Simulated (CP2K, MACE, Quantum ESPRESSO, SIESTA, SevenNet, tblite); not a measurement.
# Predicting plane-wave site energies from MACE MPA-0 medium: a vacancy of O in amorphous ZrO2 at 4.47 g/cm^3 (84 atoms)

Density of this cell: 4.47 g/cm³. The cell holds 84 atoms: 28 Zr and 56 O. Its edges and angles: a = 10.861 Å, b = 10.861 Å, c = 10.861 Å, α = 90.0°, β = 90.0°, γ = 90.0°. 84 atoms (28 Zr, 56 O) placed at random at 4.47 g/cm³, melted at 5000 K for 10 ps at fixed volume with the Morse and Coulomb pair potential with partial charges (Pedone, Malavasi, Menziani, Cormack and Segre, J. Phys. Chem. B 110, 11780 (2006)). Quenched from 5000 K to 300 K at 50 K/ps and fixed volume, held 5 ps, then minimised at fixed cell. Then the atoms were relaxed with MACE MPA-0 medium in the fixed cell.

Calculated with Quantum ESPRESSO 7.5: PBE; plane waves, SSSP efficiency, 60/480 Ry; k-points Γ. The cheaper level is MACE MPA-0 medium, trained on PBE(+U) plane-wave data, no dispersion term. Each row is one cell with a vacancy of O, relaxed with MACE MPA-0 medium; both levels solve the same cells, and energies are counted from site O60 at each level.

| energy from MACE MPA-0 medium (eV) | energy from plane waves (eV) | site |
| --- | --- | --- |
| 0.000 | 0 | O60 |
| 0.183 | ? | ? |
| 0.304 | 0.3421 | O74 |
| 0.751 | 0.9711 | O29 |

Task: Fit a straight line to the rows given and interpolate to the withheld row.

Worked fit:

Take u as the energy from MACE MPA-0 medium and v as that from plane waves.

| u (eV) | v (eV) |
| --- | --- |
| 0 | 0 |
| 0.303629 | 0.342102 |
| 0.751127 | 0.971093 |

With n = 3: mean u = 0.351585, mean v = 0.437732, Σ(u − ū)² = 0.28555, Σ(u − ū)(v − v̄) = 0.37159. Slope b = 0.37159 / 0.28555 = 1.3013; intercept a = v̄ − b ū = -0.019793.

At the withheld site u = 0.1835, and v = a + b u.

Prediction at 0.183: 0.2190 eV. The run gave 0.6314 eV, so the fit is low by 0.41 eV (65 % of the value).

The slope of 1.3 says that MACE MPA-0 medium compresses the spread of the sites. Taken as it stands, without the line, its value misses the withheld site by 0.45 eV. Among the rows given, the largest miss of the fit is at 0.304, by 0.033 eV (3.4 % of the range of the table).

Limits: Few sites, one cell. The geometries are those of MACE MPA-0 medium, not of DFT.

Wall times in the study that this comes from, which may hold more runs than are used here, on shared hosts:

| program | run | level | formula | atoms | k-mesh | hardware | runs | wall time |
| --- | --- | --- | --- | --- | --- | --- | --- | --- |
| Quantum ESPRESSO's pw.x | SCF | PBE | ZrO2 | 84 | 1×1×1 | 4 MPI ranks of Arm Neoverse V2 | 1 | 3.8 min |
| Quantum ESPRESSO's pw.x | SCF | PBE | Zr28O55 | 83 | 1×1×1 | 4 MPI ranks of Arm Neoverse V2 | 4 | 5 to 5.1 min each |

[Hosts, paths, dates, database ids (printed as entryN), source tags and the programs' standing remarks are cut or masked in the printed files.]
